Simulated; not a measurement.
# Dielectric function and optical constants of CdF2

Aim: the dielectric function of CdF2, and the optical constants that follow from it.

Calculated with an electronic-structure code; DFT, PBE, plane-wave PAW, default files, scalar-relativistic, independent-particle optical response without local fields.

### 1. The starting structure

It takes space group Fm-3m (No. 225, cubic). The conventional cell has a = 5.388 Å, b = 5.388 Å, c = 5.388 Å, α = 90.00°, β = 90.00°, γ = 90.00°. Nearest to Cd lie 8 F at 2.33 Å. Nearest to F lie 4 Cd at 2.33 Å. Farther neighbours and most contacts between anions are not listed.

### 2. Ground state and bands

The self-consistent density comes first; it also tells whether there is a gap, which decides the occupations and the need for a Drude term.

This step: DFT, PBE, plane-wave PAW, default files, scalar-relativistic, ground state.

The input, input.yaml:

```yaml
crystal:
  lattice:
    - [0.0, 2.694, 2.694]
    - [2.694, 0.0, 2.694]
    - [2.694, 2.694, 0.0]
  atoms:
    - { symbol: Cd, position: [0.0, 0.0, 0.0] }
    - { symbol: F, position: [0.75, 0.75, 0.75] }
    - { symbol: F, position: [0.25, 0.25, 0.25] }
kpoints:
  mp_grid: { grid: [7, 7, 7] }
  band_path:
    path:
      - [[0.0, 0.0, 0.0], [0.5, 0.0, 0.5], [0.5, 0.25, 0.75], [0.375, 0.375, 0.75], [0.0, 0.0, 0.0], [0.5, 0.5, 0.5], [0.625, 0.25, 0.625], [0.5, 0.25, 0.75], [0.5, 0.5, 0.5], [0.375, 0.375, 0.75]]
      - [[0.625, 0.25, 0.625], [0.5, 0.0, 0.5]]
    npoints: 6
scf:
  occupations: { method: fermi_dirac, width: 0.05 }
  n_extra_bands: 7
hamiltonian:
  xc: pbe
  pseudopotentials: { kind: paw }
output:
  forces: true
  stress: true
  populations: true
  write_bands: true
  write_density: true
  write_potential: true
  elf: true
  volumetric_format: npy
```

Run with:

```bash
> dft run input.yaml --threads 4 --pin off --max-ram 8192MiB --backend cpu --events-out ev --progress --plain --runs-dir out
```

Numbers of over 12 decimals in the logs are rounded to 6 here.

Log:

```text
scf.n_extra_bands = 7 over 17 filled bands (N_el = 34.0): the run solves 24 bands
Engine: dft, aarch64-unknown-linux-gnu
Pseudopotentials: kind: paw
Pseudopotential: Cd, paw, valence charge 20, recommended cutoff 420 eV (normal), Cd.paw
Pseudopotential: F, paw, valence charge 7, recommended cutoff 420 eV (normal), F.paw
Functional definition: PBE
  parameter kappa = 0.804
  parameter beta = 0.066725
  exchange = pbe_x(kappa = kappa, mu = beta*pi^2/3)
  correlation = pbe_c(beta = beta)
Crystal: 3 atoms, lattice volume = 39.104 Å³
Basis set: ecut = 420 eV, 749 PW (Γ), exchange–correlation on 54×54×54 points (8 copies of the dense FFT grid, shifted against one another)
Bands: 24, of which v1, the nominal top of the filled ones, is band 17 counted from 1 (16 counted from 0)
Symmetry: 48 space group operations
Space group: Fm-3m (ITA 225), of the structure as read, at distance tolerance 3.4e-5 Å
k-points: 20 of 343
Non-local potential: Cd, projectors of the file, l = 0: 3, l = 1: 2, l = 2: 2, l = 3: 1
Non-local potential: F, projectors of the file, l = 0: 2, l = 1: 2, l = 2: 1
PAW form: soft (Blöchl's): semilocal exchange-correlation on the pseudo side does not see the compensation charge
PAW one-centre angular grid: Cd, 590 points (default); XC on 64 Gauss nodes
PAW one-centre angular grid: F, 110 points (default); XC on 64 Gauss nodes
Initial density: superposition of atomic densities (neutral atoms: chi_scale 0, normalization atom), corrected by the library's trained network
Initial wavefunctions: pseudopotential atomic-orbital guess
Functional: x = pbe(κ = 0.804, μ = 0.219515), c = pbe(β = 0.066725)
SCF iter   1: F=—  HF=-9872.134655 eV  |F-HF|=—  |Δ(HF+E_count)|=         —  Δρ=5.59e-4  dr2=1.89e-5  ethr=1.77e-3  ⟨swp⟩=5.7  Hψ=2016  notcnv=0  defer=10
preconditioner: auto → none  [insulator: Δε(μ)=3.159 eV  Ē_g=19.931 eV  σ=0.050 eV  W_gap=1.00  n_scr=14 (ndim 8)  ℏωp=30.3 eV  f_vac=0.125  D(μ)=0.00/eV (n_scr^D=0)  ε∞_Penn≈3.3]
SCF iter   2: F=—  HF=-9872.135587 eV  |F-HF|=—  |Δ(HF+E_count)|=   9.32e-4  Δρ=3.03e-4  dr2=1.52e-5  ethr=5.55e-8  ⟨swp⟩=3.0  Hψ=1128  notcnv=0  defer=20
SCF iter   3: F=—  HF=-9872.135641 eV  |F-HF|=—  |Δ(HF+E_count)|=   5.38e-5  Δρ=1.72e-4  dr2=1.48e-6  ethr=4.47e-8  ⟨swp⟩=2.1  Hψ=673  notcnv=0  defer=20
SCF iter   4: F=—  HF=-9872.135678 eV  |F-HF|=—  |Δ(HF+E_count)|=   3.79e-5  Δρ=6.38e-5  dr2=4.56e-7  ethr=4.35e-9  ⟨swp⟩=2.0  Hψ=694  notcnv=0  defer=20
iter 5 did not close the SCF: its close was put off for the readings that it lacked (scf_convergence_deferred on its scf_iter line)
SCF iter   5: F=-9872.135682 eV  HF=-9872.135682 eV  |F-HF|=1.96e-8  |Δ(HF+E_count)|=   3.41e-6  Δρ=1.73e-5  dr2=7.41e-8  ethr=1.34e-9  ⟨swp⟩=2.0  Hψ=692  notcnv=0  defer=20
SCF iter   6: F=-9872.135682 eV  HF=-9872.135682 eV  |F-HF|=6.37e-10  |Δ(HF+E_count)|=   6.36e-8  Δρ=4.52e-6  dr2=4.40e-9  ethr=2.18e-10  ⟨swp⟩=8.8  Hψ=2881  notcnv=0
SCF 1 converged in 6 iterations: F = -9872.135682 eV  dr2 = 4.40e-9
  greatest PAW one-centre occupation: 1.000 electrons in one spin orbital (limit 2), on the Cd atom at site 0 (counted from 0), in its partial waves of l = 1
NSCF: frozen V_eff on 62 k-points
SCF converged after 6 iterations
Free energy (F): -9872.135682 eV
Harris-Foulkes:  -9872.135682 eV  (|F-HF|=6.37e-10)
Internal energy: -9872.135682 eV  (E = F + TS)
E sigma→0 (E₀):  -9872.135682 eV
Fermi energy:    8.066659 eV
--- Per-component energies (eV) ---
  E_band       = -480.600042
  E_kinetic    = 918.929208
  E_local      = -4235.411454  (includes V_loc(G=0)·N_el)
  E_nonlocal   = 184.216662
  E_hartree    = 1877.299288
  E_xc         = -335.365319
  E_vxc        = -424.896792  (∫ρ·V_xc dr)
  E_paw        = -4487.951571  (= ΣΔE_a)
  E_vpaw       = -678.038737  (= ΣTr[D̂ρ^β])
  E_aug_tail   = 0.004137  (compensation charges beyond the density's cutoff)
  E_ewald      = -3793.856633
  E_smearing   = -0.000000  (= −TS)
  E_closure    = -0.000000  (closes the sum)
  Σ components = -9872.135682   (vs F -9872.135682, Δ=0.00e0)
--- Forces (eV/Å), atoms counted from 1 ---
  atom   1  Cd    -0.00000000     0.00000000    -0.00000000
  atom   2  F      0.00000000    -0.00000000     0.00000000
  atom   3  F      0.00000000    -0.00000000    -0.00000000
  max |Σ_I F_I| component: 8.10e-18 eV/Å
--- Stress (GPa, compression-positive) ---
        5.456841       0.000000       0.000000
       -0.000000       5.456841       0.000000
        0.000000       0.000000       5.456841
  P = ⅓ Tr σ = 5.4568 GPa (54.568 kbar)
--- Band table (eV; the first three rows and the last of 20) ---
  k-point 0: bands = [... 13 lower, 5.4665, 5.9461, 5.9461, 5.9461, 9.5444, 19.1451, 19.1451, 19.1451, ... 3 higher]
  k-point 1: bands = [... 13 lower, 5.3315, 5.7885, 5.9605, 5.9605, 10.2789, 18.2685, 19.4429, 19.4429, ... 3 higher]
  k-point 2: bands = [... 13 lower, 4.9840, 5.1225, 6.0045, 6.0045, 11.8352, 16.9434, 20.1726, 20.1726, ... 3 higher]
  k-point 19: bands = [... 13 lower, 4.6166, 5.1452, 5.8960, 6.3848, 14.4419, 17.4847, 17.8002, 19.3496, ... 3 higher]
--- Löwdin populations: 3 sites ---
  site symbol       q [e]
     0     Cd     18.4514
     1      F      7.7066
     2      F      7.7066
  spilling = 0.003979 (of n_electrons = 34.000000)
```

Wall time 0.83 s (4 threads of Arm Neoverse V1, shared host); peak memory 0.3 GiB.

This step gave:

```
free energy                  : -9872.1357 eV
Fermi energy                 : 8.067 eV
gap by band count            : 3.160 eV
electrons                    : 34
symmetry operations          : 48
pressure                     : 5.457 GPa
gap on the k-mesh            : 3.160 eV
volume                       : 39.10 Å³
gap on the path              : 3.101 eV
least direct gap on the path : 3.598 eV
```

There is a gap, 3.10 eV on the path, so no carriers' term is needed. The cell is left with a pressure of 5.5 GPa, as it stands unrelaxed at this level.

Electronic bands along the path, in eV, zero at the Fermi level; v1 is the highest filled band, c1 the lowest empty one:

| point | v4 | v3 | v2 | v1 | c1 | c2 | c3 | c4 |
| --- | --- | --- | --- | --- | --- | --- | --- | --- |
| Γ | -2.60 | -2.12 | -2.12 | -2.12 | 1.48 | 11.08 | 11.08 | 11.08 |
| halfway | -3.46 | -2.12 | -1.94 | -1.94 | 3.69 | 9.04 | 11.94 | 11.94 |
| X | -4.58 | -2.13 | -1.71 | -1.71 | 6.41 | 8.06 | 10.32 | 12.65 |
| halfway | -4.12 | -2.18 | -2.16 | -1.66 | 6.44 | 8.64 | 10.07 | 11.74 |
| W | -3.15 | -3.15 | -2.23 | -1.62 | 6.47 | 9.88 | 10.08 | 10.08 |
| halfway | -3.66 | -2.71 | -2.16 | -1.68 | 6.41 | 9.39 | 9.61 | 11.42 |
| K | -3.94 | -2.58 | -1.97 | -1.82 | 6.36 | 9.14 | 9.52 | 12.85 |
| halfway | -3.05 | -2.77 | -2.07 | -2.03 | 3.99 | 9.04 | 11.47 | 12.34 |
| Γ | -2.60 | -2.12 | -2.12 | -2.12 | 1.48 | 11.08 | 11.08 | 11.08 |
| halfway | -2.99 | -2.75 | -2.07 | -2.07 | 3.35 | 9.19 | 11.90 | 11.90 |
| L | -3.46 | -3.46 | -2.02 | -2.02 | 5.57 | 7.54 | 12.88 | 12.88 |
| halfway | -3.69 | -3.08 | -2.03 | -1.95 | 5.86 | 8.05 | 11.48 | 12.90 |
| U | -3.94 | -2.58 | -1.97 | -1.82 | 6.36 | 9.14 | 9.52 | 12.85 |
| halfway | -3.66 | -2.71 | -2.16 | -1.68 | 6.41 | 9.39 | 9.61 | 11.42 |
| W | -3.15 | -3.15 | -2.23 | -1.62 | 6.47 | 9.88 | 10.08 | 10.08 |
| halfway | -3.49 | -3.12 | -2.10 | -1.86 | 5.95 | 8.22 | 11.34 | 12.32 |
| L | -3.46 | -3.46 | -2.02 | -2.02 | 5.57 | 7.54 | 12.88 | 12.88 |
| halfway | -3.69 | -3.08 | -2.03 | -1.95 | 5.86 | 8.05 | 11.48 | 12.90 |
| K | -3.94 | -2.58 | -1.97 | -1.82 | 6.36 | 9.14 | 9.52 | 12.85 |
| jump to U | -3.94 | -2.58 | -1.97 | -1.82 | 6.36 | 9.14 | 9.52 | 12.85 |
| halfway | -4.31 | -2.19 | -1.86 | -1.74 | 6.42 | 8.36 | 10.12 | 12.60 |
| X | -4.58 | -2.13 | -1.71 | -1.71 | 6.41 | 8.06 | 10.32 | 12.65 |

ELF in the ac plane of a cell with a along [110], b along [-110] and c along [001] of the cube at fractional y = 0.000, with atoms of Cd and F within 0.2 Å of it. It is the smooth field of the valence electrons, not physical close to the nuclei.

Ten even steps from '0' (0.00) to '9' (0.83), each cell a mean:
```
863123213687521221258
541378732455215885235
211798962122149888412
003886883000169779510
002799972000158998410
001356531000024664200
000001000000000110000
000123210000001222000
001588751000037886300
003898973000159889510
102886882011159779511
321599951233137997213
652256412566413663146
974101014798520110258
```

Valence density in the ac plane of a cell with a along [110], b along [-110] and c along [001] of the cube at fractional y = 0.000, with atoms of Cd and F within 0.2 Å of it. It is the smooth field of the valence electrons, not physical close to the nuclei.

Ten steps, logarithmic in the rise over the least value, from '_' (0 e/Å³) to '@' (22 e/Å³), each cell a mean:
```
@@##==..........==##@@%%**::........::**%%
**++::::--==--::::++****--::::====::::--**
::....--**##**--....::::..::++####==::..::
____..--##%%##--..________::++%%%%++::____
______::++**++::__________..==****--..____
______..::::::..____________..::::..______
__________________________________________
________......________________....________
______..--==--..__________..::====::..____
____..--**##**--..________::++####==..____
..__..--##%%##--..__......::++%%%%++::....
==--..::++**++::..--==--::::==****==::::--
%%**--..::::::..--**%%##++::..::::..::++##
@@%%==..______..==%%@@@@**::..____..--**@@
```

### 3. Spectrum

The spectrum is a sum over vertical transitions between filled and empty bands at the fixed density, so many empty bands are needed.

This step: DFT, PBE, plane-wave PAW, default files, scalar-relativistic, independent-particle optical response without local fields.

input.yaml, the sections that differ from step 2:

```yaml
kpoints:
  mp_grid: { grid: [7, 7, 7] }
scf:
  occupations: { method: fixed }
output:
  optics:
    e_range: [0, 22]
    de: 0.05
    sigma: 0.2
    nscf_kmesh: { grid: [10, 10, 10] }
    bands: { spectra_wanted_up_to: 22 }
# crystal, hamiltonian: as in step 2
```

Log:

```text
[...]
Crystal: 3 atoms, lattice volume = 39.104 Å³
Basis set: ecut = 420 eV, 749 PW (Γ)
Bands: 21, of which v1, the nominal top of the filled ones, is band 17 counted from 1 (16 counted from 0)
Symmetry: 48 space group operations
[...]
k-points: 20 of 343
[...]
SCF iter   1: F=—  HF=-9872.134597 eV  |F-HF|=—  |Δ(HF+E_count)|=         —  Δρ=5.66e-4  dr2=2.02e-5  ethr=1.77e-3  ⟨swp⟩=4.2  Hψ=1511  notcnv=0  defer=29
[...]
SCF iter   8: F=-9872.135558 eV  HF=-9872.135558 eV  |F-HF|=7.28e-12  |Δ(HF+E_count)|=  4.73e-11  Δρ=8.26e-8  dr2=1.68e-12  ethr=1.00e-12  ⟨swp⟩=5.2  Hψ=1293  notcnv=0
SCF 1 converged in 8 iterations: F = -9872.135558 eV  dr2 = 1.68e-12
[...]
NSCF: frozen V_eff on 47 k-points
[...]
output.optics: what the bands over the 39 summed would add to eps1, eps2 and the energy-loss function is held between a lower and an upper bound (6 Lanczos steps). eps1, eps2 and their loss function (loss_summed_bands) are given on every row as the summed bands alone make them. Along an axis, on a row where the two bounds hold the loss function to about 1 % of the greater of itself and 0.5 % of |1/eps|, its cell (loss_completed) is given, with the completed eps1 and eps2 that it is formed of (a cell that is left empty reads nan in the table and null in the record). The two bounds hold it so along every axis on all 441 rows up to 22.000 eV. [rest of the remark cut]
SCF converged after 8 iterations
Free energy (F): -9872.135558 eV
[...]
Internal energy: -9872.135558 eV  (E = F + TS)
E sigma→0 (E₀):  -9872.135558 eV
Fermi energy:    6.384815 eV
[...]
--- Band table (eV; the first three rows and the last of 20) ---
  k-point 0: bands = [... 13 lower, 5.4665, 5.9462, 5.9462, 5.9462, 9.5441, 19.1448, 19.1448, 19.1448]
  k-point 1: bands = [... 13 lower, 5.3315, 5.7886, 5.9605, 5.9605, 10.2786, 18.2683, 19.4426, 19.4426]
  k-point 2: bands = [... 13 lower, 4.9840, 5.1225, 6.0046, 6.0046, 11.8350, 16.9432, 20.1723, 20.1723]
  k-point 19: bands = [... 13 lower, 4.6166, 5.1453, 5.8961, 6.3848, 14.4416, 17.4846, 17.8000, 19.3493]
```

It took 5.7 s on 4 threads; peak memory 0.68 GiB.

This step gave:

| Property | Result |
| --- | --- |
| electronic dielectric constant ε∞, mean over x, y and z (by symmetry where fewer were run) | 2.945 |
| absorption onset, first axis (α over 10⁴ cm⁻¹, or the direct gap if that lies higher) | 3.826 eV |
| main peak of Im epsilon, first axis | 10.30 eV |
| photocurrent from vertical transitions in a film 500 nm thick on a perfect mirror (two passes), AM1.5G, no front reflection, all carriers collected | 0.1377 mA/cm² |
| least direct gap on the mesh | 3.598 eV |
| bands summed | 39 |
| spectra valid up to | 36.49 eV |
| program's estimate of the k-sum error in Im epsilon | 0.18 % |
| electrons in the f-sum | 16.12 |

The Im ε, any direction has structure finer than the step of the table below, so its rows give means over 0.5 eV, whole bins alone (the curve runs from 0 to 22 eV). Peaks (eV: height): 10.30: 3.05, 12.40: 2.64, 13.80: 2.86, 17.65: 1.42, 20.90: 1.23.

The Im ε, any direction by photon energy; means over each step:

photon energy (eV), Im ε, any direction and a bar:
```
      3.0       0.00 
      3.5       0.02 
      4.0       0.28 ###
      4.5       0.85 #########
      5.0       1.10 ############
      5.5       1.22 ##############
      6.0       1.29 ##############
      6.5       1.32 ###############
      7.0       1.33 ###############
      7.5       1.33 ###############
      8.0       1.17 #############
      8.5       1.03 ###########
      9.0       1.34 ###############
      9.5       1.26 ##############
     10.0       2.34 ##########################
     10.5       2.66 ##############################
     11.0       1.30 ##############
     11.5       0.98 ###########
     12.0       1.67 ###################
     12.5       2.27 #########################
     13.0       1.65 ##################
     13.5       2.45 ###########################
     14.0       2.71 ##############################
     14.5       2.50 ############################
     15.0       1.82 ####################
     15.5       1.19 #############
     16.0       1.12 ############
     16.5       1.01 ###########
     17.0       0.74 ########
     17.5       1.27 ##############
     18.0       1.12 ############
     18.5       0.94 ##########
     19.0       0.81 #########
     19.5       0.62 #######
     20.0       0.86 ##########
     20.5       1.19 #############
     21.0       1.19 #############
     21.5       1.02 ###########
```

Table of Re ε, any direction by photon energy:

photon energy (eV), Re ε, any direction and a bar:
```
        0       2.95 #######################
        1       2.97 #######################
        2       3.05 ########################
        3       3.23 #########################
        4       3.84 ##############################
        5       3.50 ###########################
        6       3.10 ########################
        7       2.83 ######################
        8       2.52 ###################
        9       2.83 ######################
       10       3.45 ###########################
       11       1.39 ##########
       12       2.96 #######################
       13       2.31 ##################
       14       1.34 ##########
       15       0.12 
       16       0.91 ######
       17       1.27 #########
       18       0.89 ######
       19       0.99 #######
       20       1.67 #############
       21       1.16 ########
       22       1.02 #######
```

The loss function −Im 1/ε at q → 0, any direction has structure finer than the step of the table below, so its rows give means over 0.5 eV, whole bins alone (the curve runs from 0 to 22 eV). Peaks (eV: height): 10.85: 0.402, 12.65: 0.317, 15.20: 0.682, 16.60: 0.638, 18.00: 0.552.

Table of loss function −Im 1/ε at q → 0, any direction by energy loss; means over each step:

| energy loss (eV) | loss function −Im 1/ε at q → 0, any direction |
| --- | --- |
| 3.0 | 7.5e-7 |
| 3.5 | 0.00121 |
| 4.0 | 0.0184 |
| 4.5 | 0.0569 |
| 5.0 | 0.0819 |
| 5.5 | 0.0996 |
| 6.0 | 0.114 |
| 6.5 | 0.126 |
| 7.0 | 0.136 |
| 7.5 | 0.147 |
| 8.0 | 0.148 |
| 8.5 | 0.113 |
| 9.0 | 0.134 |
| 9.5 | 0.111 |
| 10.0 | 0.139 |
| 10.5 | 0.274 |
| 11.0 | 0.333 |
| 11.5 | 0.158 |
| 12.0 | 0.147 |
| 12.5 | 0.260 |
| 13.0 | 0.218 |
| 13.5 | 0.212 |
| 14.0 | 0.292 |
| 14.5 | 0.351 |
| 15.0 | 0.555 |
| 15.5 | 0.651 |
| 16.0 | 0.548 |
| 16.5 | 0.590 |
| 17.0 | 0.362 |
| 17.5 | 0.362 |
| 18.0 | 0.525 |
| 18.5 | 0.475 |
| 19.0 | 0.474 |
| 19.5 | 0.316 |
| 20.0 | 0.253 |
| 20.5 | 0.347 |
| 21.0 | 0.430 |
| 21.5 | 0.460 |

Refractive index n and extinction k against photon energy:

| photon energy (eV) | n | k |
| --- | --- | --- |
| 0 | 1.72 | 0 |
| 1 | 1.72 | 0 |
| 2 | 1.75 | 0 |
| 3 | 1.80 | 0 |
| 4 | 1.96 | 0.0614 |
| 5 | 1.89 | 0.293 |
| 6 | 1.80 | 0.359 |
| 7 | 1.72 | 0.386 |
| 8 | 1.63 | 0.362 |
| 9 | 1.73 | 0.411 |
| 10 | 1.95 | 0.603 |
| 11 | 1.27 | 0.478 |
| 12 | 1.78 | 0.452 |
| 13 | 1.60 | 0.496 |
| 14 | 1.48 | 0.920 |
| 15 | 0.971 | 0.908 |
| 16 | 1.09 | 0.521 |
| 17 | 1.16 | 0.296 |
| 18 | 1.07 | 0.506 |
| 19 | 1.06 | 0.376 |
| 20 | 1.33 | 0.324 |
| 21 | 1.19 | 0.509 |
| 22 | 1.09 | 0.417 |

Values under 1 per cm are given as 1. Table of absorption coefficient, any direction by photon energy:

photon energy (eV), log10 absorption coefficient, any direction (1/cm) and a bar:
```
     0.00        0.0 
     1.00        0.0 
     2.00        0.0 
     3.00        0.0 
     4.00        4.4 #####################
     5.00        5.2 #########################
     6.00        5.3 ##########################
     7.00        5.4 ###########################
     8.00        5.5 ###########################
     9.00        5.6 ###########################
    10.00        5.8 ############################
    11.00        5.7 ############################
    12.00        5.7 ############################
    13.00        5.8 ############################
    14.00        6.1 ##############################
    15.00        6.1 ##############################
    16.00        5.9 #############################
    17.00        5.7 ############################
    18.00        6.0 #############################
    19.00        5.9 #############################
    20.00        5.8 ############################
    21.00        6.0 #############################
    22.00        6.0 #############################
```

[end of part 1 of 2]

[Logs are printed without paths, hosts, clocks, repeated set-up lines and the standing remarks that a program may print on its own settings, such as how far it seeks lower states.]

[Hosts, paths, dates, database ids (printed as entryN), source tags and the programs' standing remarks are cut or masked in the printed files.]
